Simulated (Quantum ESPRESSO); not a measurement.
**MnAu4: energy against a fixed spin moment**

Wanted: E(M) for MnAu4 from a parallel start.

Calculated with Quantum ESPRESSO 7.5; PBEsol; plane waves with GBRV 1.5 PBEsol potentials, no spin-orbit coupling.

### 1. Starting point

It takes space group I4/m (No. 87, tetragonal). Conventional cell: a = 6.531 Å, b = 6.531 Å, c = 4.002 Å, α = 90.00°, β = 90.00°, γ = 90.00°. Mn has 12 Au at 2.86 to 2.93 Å nearest. Nearest to Au lie 9 Au at 2.85 to 2.98 Å and 3 Mn at 2.86 to 2.93 Å. Farther neighbours are not listed.

The cell comes from Materials Project 2023-11-01, a database of computed structures, and need not be the stable phase.

### 2. No moment imposed

pw.in

```
&CONTROL
  calculation = 'scf'
  prefix = 'pwscf'
  outdir = './tmp'
  pseudo_dir = './pseudo'
  disk_io = 'nowf'
/
&SYSTEM
  ibrav = 0
  nat = 5
  ntyp = 2
  ecutwfc = 40
  ecutrho = 280
  nbnd = 41
  occupations = 'smearing'
  smearing = 'fd'
  degauss = 0.00734986
  nspin = 2
  starting_magnetization(1) = 0.2333
  starting_magnetization(2) = 0
/
&ELECTRONS
  conv_thr = 1d-08
  electron_maxstep = 150
  mixing_beta = 0.3
/
ATOMIC_SPECIES
Mn     54.9380 mn_pbesol_v1.5.uspp.F.UPF
Au    196.9666 au_pbesol_v1.uspp.F.UPF
CELL_PARAMETERS bohr
  -6.1704785857    6.1704785857    3.7814528643
   6.1704785857   -6.1704785857    3.7814528643
   6.1704785857    6.1704785857   -3.7814528643
ATOMIC_POSITIONS crystal
Mn      0.0000000000    0.0000000000    0.0000000000
Au      0.6015449600    0.7953882600    0.3969332300
Au      0.7953882600    0.3984550400    0.1938433000
Au      0.2046117400    0.6015449600    0.8061567000
Au      0.3984550400    0.2046117400    0.6030667700
K_POINTS automatic
8 8 8 0 0 0
```

The run is started by

```sh
OMP_NUM_THREADS=1 mpirun -n 4 pw.x -nk 4 -in pw.in > pw.out
```

The program printed:

```text
Program PWSCF v.7.5 starts

     Message from routine setup:
     using ibrav=0 with symmetry is DISCOURAGED, use correct ibrav instead

     K-points division:     npool     =       4
     Subspace diagonalization in iterative solution of the eigenvalue problem:

     G-vector sticks info
     --------------------
     sticks:   dense  smooth     PW     G-vecs:    dense   smooth      PW
     Sum        1479     841    289                45561    19659    4013

     Using Slab Decomposition

     bravais-lattice index     =            0
     lattice parameter (alat)  =       9.5105  a.u.
     unit-cell volume          =     575.9123 (a.u.)^3
     number of atoms/cell      =            5
     number of atomic types    =            2
     number of electrons       =        59.00
     number of Kohn-Sham states=           41
     kinetic-energy cutoff     =      40.0000  Ry
     charge density cutoff     =     280.0000  Ry
     scf convergence threshold =      1.0E-08
     mixing beta               =       0.3000
     number of iterations used =            8  plain     mixing
     Exchange-correlation= SLA  PW   PSX  PSC
                           (   1   4  10   8   0   0   0)

     celldm(1)=   9.510468  celldm(2)=   0.000000  celldm(3)=   0.000000
     celldm(4)=   0.000000  celldm(5)=   0.000000  celldm(6)=   0.000000

     crystal axes: (cart. coord. in units of alat)
               a(1) = (  -0.648809   0.648809   0.397610 )
               a(2) = (   0.648809  -0.648809   0.397610 )
               a(3) = (   0.648809   0.648809  -0.397610 )

     reciprocal axes: (cart. coord. in units 2 pi/alat)
               b(1) = ( -0.000000  0.770643  1.257515 )
               b(2) = (  0.770643 -0.000000  1.257515 )
               b(3) = (  0.770643  0.770643  0.000000 )

     PseudoPot. # 1 for Mn read from file:
     mn_pbesol_v1.5.uspp.F.UPF
     Pseudo is Ultrasoft + core correction, Zval = 15.0
     Generated by new atomic code, or converted to UPF format
     Using radial grid of  859 points,  6 beta functions with:
                l(1) =   0
                l(2) =   0
                l(3) =   1
                l(4) =   1
                l(5) =   2
                l(6) =   2
     Q(r) pseudized with  8 coefficients,  rinner =    0.950   0.950   0.950
                                                       0.950   0.950

     PseudoPot. # 2 for Au read from file:
     au_pbesol_v1.uspp.F.UPF
     Pseudo is Ultrasoft + core correction, Zval = 11.0
     Generated by new atomic code, or converted to UPF format
     Using radial grid of  985 points,  7 beta functions with:
                l(1) =   0
                l(2) =   0
                l(3) =   1
                l(4) =   1
                l(5) =   2
                l(6) =   2
                l(7) =   3
     Q(r) pseudized with  6 coefficients,  rinner =    1.900   1.900   1.900
                                                       1.900   1.900   1.900
                                                       1.900

     atomic species   valence    mass     pseudopotential
     Mn               15.00    54.93800     Mn( 1.00)
     Au               11.00   196.96660     Au( 1.00)

     Starting magnetic structure
     atomic species   magnetization
     Mn              0.233
     Au              0.000

      8 Sym. Ops., with inversion, found

   Cartesian axes

     site n.     atom                  positions (alat units)
         1        Mn     tau(   1) = (   0.0000000   0.0000000   0.0000000  )
         2        Au     tau(   2) = (   0.3833012   0.1317666   0.3976096  )
         3        Au     tau(   3) = (  -0.1317666   0.3833012   0.3976096  )
         4        Au     tau(   4) = (   0.7805758   0.2655079   0.0000000  )
         5        Au     tau(   5) = (   0.2655079   0.5170426   0.0000000  )

     number of k points=    78  Fermi-Dirac smearing, width (Ry)=  0.0073
                       cart. coord. in units 2pi/alat
        k(    1) = (   0.0000000   0.0000000   0.0000000), wk =   0.0019531
        k(    2) = (   0.0963303   0.0963303   0.0000000), wk =   0.0078125
        k(    3) = (   0.1926607   0.1926607   0.0000000), wk =   0.0078125
        k(    4) = (   0.2889910   0.2889910   0.0000000), wk =   0.0078125
        k(    5) = (  -0.3853213  -0.3853213   0.0000000), wk =   0.0039062
        [... 73 further k-points ...]

     Dense  grid:    45561 G-vectors     FFT dimensions: (  54,  54,  54)

     Smooth grid:    19659 G-vectors     FFT dimensions: (  40,  40,  40)

     Check: negative core charge=   -0.000009
     Generating pointlists ...
     new r_m :   0.2342 (alat units)  2.2274 (a.u.) for type    1
     new r_m :   0.2335 (alat units)  2.2206 (a.u.) for type    2

     Initial potential from superposition of free atoms

     starting charge      58.4995, renormalised to      59.0000
     Starting wfcs are   49 randomized atomic wfcs

     Self-consistent Calculation

     iteration #  1     ecut=    40.00 Ry     beta= 0.30
     Davidson diagonalization with overlap
     ethr =  1.00E-02,  avg # of iterations =  3.3

     total energy              =    -669.36761198 Ry
     estimated scf accuracy    <       2.22665972 Ry

     total magnetization       =     3.28 Bohr mag/cell
     absolute magnetization    =     3.43 Bohr mag/cell

     iteration #  2     ecut=    40.00 Ry     beta= 0.30
     Davidson diagonalization with overlap
     ethr =  3.77E-03,  avg # of iterations =  2.1

     total energy              =    -669.27021392 Ry
     estimated scf accuracy    <       8.94305067 Ry

     total magnetization       =     1.62 Bohr mag/cell
     absolute magnetization    =     1.65 Bohr mag/cell

     iteration #  3     ecut=    40.00 Ry     beta= 0.30
     Davidson diagonalization with overlap
     ethr =  3.77E-03,  avg # of iterations =  2.0

     total energy              =    -670.08166387 Ry
     estimated scf accuracy    <       0.04160635 Ry

     total magnetization       =     3.88 Bohr mag/cell
     absolute magnetization    =     4.09 Bohr mag/cell

     [... further iterations left out ...]

     iteration # 13     ecut=    40.00 Ry     beta= 0.30
     Davidson diagonalization with overlap
     ethr =  9.57E-11,  avg # of iterations =  4.8

     negative rho (up, down):  0.000E+00 2.257E-04

     total energy              =    -670.09977968 Ry
     estimated scf accuracy    <       0.00000010 Ry

     total magnetization       =     4.16 Bohr mag/cell
     absolute magnetization    =     4.49 Bohr mag/cell

     iteration # 14     ecut=    40.00 Ry     beta= 0.30
     Davidson diagonalization with overlap
     ethr =  9.57E-11,  avg # of iterations =  2.0

     negative rho (up, down):  0.000E+00 2.253E-04

     total energy              =    -670.09977969 Ry
     estimated scf accuracy    <       0.00000004 Ry

     total magnetization       =     4.16 Bohr mag/cell
     absolute magnetization    =     4.49 Bohr mag/cell

     iteration # 15     ecut=    40.00 Ry     beta= 0.30
     Davidson diagonalization with overlap
     ethr =  7.51E-11,  avg # of iterations =  2.1

     negative rho (up, down):  0.000E+00 2.254E-04

     total energy              =    -670.09977971 Ry
     estimated scf accuracy    <       0.00000002 Ry

     total magnetization       =     4.16 Bohr mag/cell
     absolute magnetization    =     4.49 Bohr mag/cell

     iteration # 16     ecut=    40.00 Ry     beta= 0.30
     Davidson diagonalization with overlap
     ethr =  3.09E-11,  avg # of iterations =  1.5

     negative rho (up, down):  0.000E+00 2.254E-04

     Magnetic moment per site  (integrated on atomic sphere of radius R)
     atom   1 (R=0.234)  charge= 13.6689  magn=  4.0205
     atom   2 (R=0.233)  charge=  9.2722  magn=  0.0254
     atom   3 (R=0.233)  charge=  9.2722  magn=  0.0254
     atom   4 (R=0.233)  charge=  9.2722  magn=  0.0254
     atom   5 (R=0.233)  charge=  9.2722  magn=  0.0254

     End of self-consistent calculation

     Number of k-points >= 100: set verbosity='high' to print the bands.

     the Fermi energy is    14.8023 ev

!    total energy              =    -670.09977971 Ry
     estimated scf accuracy    <          6.2E-10 Ry
     smearing contrib. (-TS)   =      -0.00379295 Ry
     internal energy E=F+TS    =    -670.09598675 Ry

     The total energy is F=E-TS. E is the sum of the following terms:
     one-electron contribution =     -79.61532799 Ry
     hartree contribution      =     100.07188809 Ry
     xc contribution           =    -274.19576967 Ry
     ewald contribution        =    -416.35677718 Ry

     total magnetization       =     4.16 Bohr mag/cell
     absolute magnetization    =     4.49 Bohr mag/cell

     convergence has been achieved in  16 iterations

=------------------------------------------------------------------------------=
   JOB DONE.
=------------------------------------------------------------------------------=
```

It took 2.4 min on 4 MPI ranks of Arm Neoverse V1, shared host; peak memory 0.92 GiB.

Spin moment in the atom's sphere by atom:

```tsv
atom	spin moment in the atom's sphere (μB)
Mn1	4.02
Au2	0.03
Au3	0.03
Au4	0.03
Au5	0.03
```

This step gave:

```
smearing term TS       : 0.05161 eV
magnetization          : 4.16 μB
absolute magnetization : 4.489 μB
final state            : ferromagnetic
```

### 3. Moment fixed at 0 μB

The two spin channels are filled to separate Fermi energies, so that the total moment meets the target. Half of the up one less the down one is the slope dE/dM.

Changes to pw.in since step 2:

```diff
@@ -13,3 +13,3 @@
   ecutrho = 280
-  nbnd = 41
+  nbnd = 42
   occupations = 'smearing'
@@ -18,4 +18,5 @@
   nspin = 2
-  starting_magnetization(1) = 0.2333
+  starting_magnetization(1) = 0.0117
   starting_magnetization(2) = 0
+  tot_magnetization = 0
 /
```

The program printed:

```text
     [... lines left out ...]
Program PWSCF v.7.5 starts
     [... lines left out ...]
     number of atoms/cell      =            5
     [... lines left out ...]
     number of electrons       =        59.00 (up:  29.50, down:  29.50)
     number of Kohn-Sham states=           42
     kinetic-energy cutoff     =      40.0000  Ry
     charge density cutoff     =     280.0000  Ry
     scf convergence threshold =      1.0E-08
     [... lines left out ...]
      8 Sym. Ops., with inversion, found
     [... lines left out ...]
     number of k points=    78  Fermi-Dirac smearing, width (Ry)=  0.0073
     [... lines left out ...]
     iteration # 29     ecut=    40.00 Ry     beta= 0.30
     [... lines left out ...]
     Magnetic moment per site  (integrated on atomic sphere of radius R)
     atom   1 (R=0.234)  charge= 13.7557  magn=  0.0002
     atom   2 (R=0.233)  charge=  9.2518  magn= -0.0000
     atom   3 (R=0.233)  charge=  9.2518  magn= -0.0000
     atom   4 (R=0.233)  charge=  9.2518  magn= -0.0000
     atom   5 (R=0.233)  charge=  9.2518  magn= -0.0000
     [... lines left out ...]
     the spin up/dw Fermi energies are    14.6304   14.6305 ev
!    total energy              =    -669.94881979 Ry
     estimated scf accuracy    <          9.2E-09 Ry
     smearing contrib. (-TS)   =      -0.02440932 Ry
     [... lines left out ...]
     total magnetization       =     0.00 Bohr mag/cell
     absolute magnetization    =     0.00 Bohr mag/cell
     convergence has been achieved in  29 iterations
```

It took 4.2 min on 4 MPI ranks; peak memory 0.93 GiB.

Numbers from this step:

| Quantity | Value |
| --- | --- |
| magnetization | 0 μB |
| absolute magnetization | 0 μB |
| half the difference of the two Fermi energies | -0.1 meV |
| largest moment | 0 μB |

### 4. Moment fixed at 0.562 μB

Changes to pw.in since step 3:

```diff
@@ -13,3 +13,3 @@
   ecutrho = 280
-  nbnd = 42
+  nbnd = 43
   occupations = 'smearing'
@@ -18,5 +18,5 @@
   nspin = 2
-  starting_magnetization(1) = 0.0117
+  starting_magnetization(1) = 0.0375
   starting_magnetization(2) = 0
-  tot_magnetization = 0
+  tot_magnetization = 0.562
 /
```

The program printed:

```text
     [... lines left out ...]
Program PWSCF v.7.5 starts
     [... lines left out ...]
     number of atoms/cell      =            5
     [... lines left out ...]
     number of electrons       =        59.00 (up:  29.78, down:  29.22)
     number of Kohn-Sham states=           43
     kinetic-energy cutoff     =      40.0000  Ry
     charge density cutoff     =     280.0000  Ry
     scf convergence threshold =      1.0E-08
     [... lines left out ...]
      8 Sym. Ops., with inversion, found
     [... lines left out ...]
     number of k points=    78  Fermi-Dirac smearing, width (Ry)=  0.0073
     [... lines left out ...]
     iteration # 42     ecut=    40.00 Ry     beta= 0.30
     [... lines left out ...]
     Magnetic moment per site  (integrated on atomic sphere of radius R)
     atom   1 (R=0.234)  charge= 13.7525  magn=  0.7556
     atom   2 (R=0.233)  charge=  9.2527  magn= -0.0290
     atom   3 (R=0.233)  charge=  9.2527  magn= -0.0290
     atom   4 (R=0.233)  charge=  9.2527  magn= -0.0290
     atom   5 (R=0.233)  charge=  9.2527  magn= -0.0290
     [... lines left out ...]
     the spin up/dw Fermi energies are    14.4123   14.8626 ev
!    total energy              =    -669.95379403 Ry
     estimated scf accuracy    <          7.2E-09 Ry
     smearing contrib. (-TS)   =      -0.02201409 Ry
     [... lines left out ...]
     total magnetization       =     0.56 Bohr mag/cell
     absolute magnetization    =     1.05 Bohr mag/cell
     convergence has been achieved in  42 iterations
```

Elapsed: 6.2 min, on 4 MPI ranks; peak memory 0.86 GiB.

Spin moment in the atom's sphere by atom:

```tsv
atom	spin moment in the atom's sphere (μB)
Mn1	0.756
Au2	-0.029
Au3	-0.029
Au4	-0.029
Au5	-0.029
```

Read from the output:

```yaml
magnetization: 0.562 μB
absolute_magnetization: 1.046 μB
half_the_difference_of_the_two_fermi_energies: -225.1 meV
```

### 5. Moment fixed at 1.123 μB

Changes to pw.in since step 4:

```diff
@@ -18,5 +18,5 @@
   nspin = 2
-  starting_magnetization(1) = 0.0375
+  starting_magnetization(1) = 0.0749
   starting_magnetization(2) = 0
-  tot_magnetization = 0.562
+  tot_magnetization = 1.123
 /
```

The program printed:

```text
     [... lines left out ...]
Program PWSCF v.7.5 starts
     [... lines left out ...]
     number of atoms/cell      =            5
     [... lines left out ...]
     number of electrons       =        59.00 (up:  30.06, down:  28.94)
     number of Kohn-Sham states=           43
     kinetic-energy cutoff     =      40.0000  Ry
     charge density cutoff     =     280.0000  Ry
     scf convergence threshold =      1.0E-08
     [... lines left out ...]
      8 Sym. Ops., with inversion, found
     [... lines left out ...]
     number of k points=    78  Fermi-Dirac smearing, width (Ry)=  0.0073
     [... lines left out ...]
     iteration # 64     ecut=    40.00 Ry     beta= 0.30
     [... lines left out ...]
[key lines of the parts left out:]
total energy              =    -669.97276114 Ry
total magnetization       =     1.12 Bohr mag/cell
```

Run time: 9.6 min. Hardware: 4 MPI ranks; peak memory 0.94 GiB.

Residual by cycle:

cycle, log10 residual and a bar from the least value:
```
        1        1.8 ##############################
        7       -1.1 ##################
       12       -3.2 #########
       18       -4.8 ##
       24       -4.9 ##
       29       -4.9 ##
       35       -4.9 ##
       40       -4.9 ##
       46       -4.7 ##
       52       -4.9 ##
       57       -4.8 ##
       63       -5.3
```

The run was cut off at its time limit.

After 63 cycles the residual stands at 4.9e-6.

### 6. What a mistake does

One input was spoiled on purpose, to see how the program answers.

pw.in

```
&CONTROL
  calculation = 'scf'
  prefix = 'pwscf'
  outdir = './tmp'
  pseudo_dir = './pseudo'
  disk_io = 'nowf'
/
&SYSTEM
  ibrav = 0
  nat = 5
  ntyp = 2
  encut = 500
  ecutwfc = 40
  ecutrho = 280
  nbnd = 41
  occupations = 'smearing'
  smearing = 'fd'
  degauss = 0.00734986
  nspin = 2
  starting_magnetization(1) = 0.2333
  starting_magnetization(2) = 0
/
&ELECTRONS
  conv_thr = 1d-08
  electron_maxstep = 50
  mixing_beta = 0.3
/
ATOMIC_SPECIES
Mn     54.9380 mn_pbesol_v1.5.uspp.F.UPF
Au    196.9666 au_pbesol_v1.uspp.F.UPF
CELL_PARAMETERS angstrom
  -3.2652766479    3.2652766479    2.0010586799
   3.2652766479   -3.2652766479    2.0010586799
   3.2652766479    3.2652766479   -2.0010586799
ATOMIC_POSITIONS crystal
Mn      0.0000000000    0.0000000000    0.0000000000
Au      0.6015449600    0.7953882600    0.3969332300
Au      0.7953882600    0.3984550400    0.1938433000
Au      0.2046117400    0.6015449600    0.8061567000
Au      0.3984550400    0.2046117400    0.6030667700
K_POINTS automatic
8 8 8 0 0 0
```

The program printed:

```text
     [... lines left out ...]
Program PWSCF v.7.5 starts
     Error in routine  read_namelists (1):
      bad line in namelist &system: "  encut = 500" (error could be in the previous line)
 %%%%%%%%%%%%%%%%%%%%%%%%%%%%%%%%%%%%%%%%%%%%%%%%%%%%%%%%%%%%%%%%%%%%%%%%%%%%%%
     stopping ...
```

The job ended after 0.5 s (4 MPI ranks; peak memory 0.05 GiB).

The input was rejected at the start.

The program's message: “read_namelists (1): bad line in namelist &system: " encut = 500" (error could be in the previous line)”

The fault put into the input: a keyword of another program.

### 7. E(M)

The runs not shown differ in the target, the start and the number of states alone. The point at 4.16 μB is the free run, entered with slope zero.

The energy over the lowest by total spin moment:

```tsv
total spin moment (μB a cell)	energy over the lowest (meV a cell)
0.00	2054
0.56	1986
1.69	1391
2.25	969
2.81	533
3.37	187
3.93	15.1
4.16	0
4.49	32.7
5.05	232
5.62	590
```

Table of dE/dM by total spin moment:

```tsv
total spin moment (μB a cell)	dE/dM (meV/μB)
0.00	-0.0647
0.56	-225
1.69	-691
2.25	-793
2.81	-727
3.37	-475
3.93	-133
4.16	0
4.49	197
5.05	505
5.62	771
```

The largest site moment by total spin moment:

```tsv
total spin moment (μB a cell)	largest site moment (μB)
0.00	2.3e-4
0.56	0.756
1.69	2.37
2.25	2.99
2.81	3.45
3.37	3.75
3.93	3.95
4.16	4.02
4.49	4.11
5.05	4.24
5.62	4.36
```

### 8. Results

- moment of the free run: 4.16 μB a cell
- energy at zero total moment: 2054 meV a cell over the lowest
- ΔE/ΔM² from the lowest point to 4.49 and to 3.93 μB: 296 and 289 meV/μB²

**Reading.** At zero total moment the site moments vanish, so the 2054 meV a cell is the energy of forming them. The points show one minimum alone. No converged point was had at 1.123 μB. The cell holds one seeded atom, so opposed orders, which may lie lower, cannot form in it. Energies are free energies at an electronic temperature of 1160 K, which lowers moments and differences where the moments are itinerant.

[Logs and program files are shortened in this print: banners, set-up blocks, solver, clock and traceback lines can be left out without a mark of their own.]

[Logs are printed without paths, hosts, clocks, repeated set-up lines and the standing remarks that a program may print on its own settings, such as how far it seeks lower states.]

[Hosts, paths, dates, database ids (printed as entryN), source tags and the programs' standing remarks are cut or masked in the printed files.]

[Where a cell is said to come from a database of computed structures, the database is the Materials Project.]
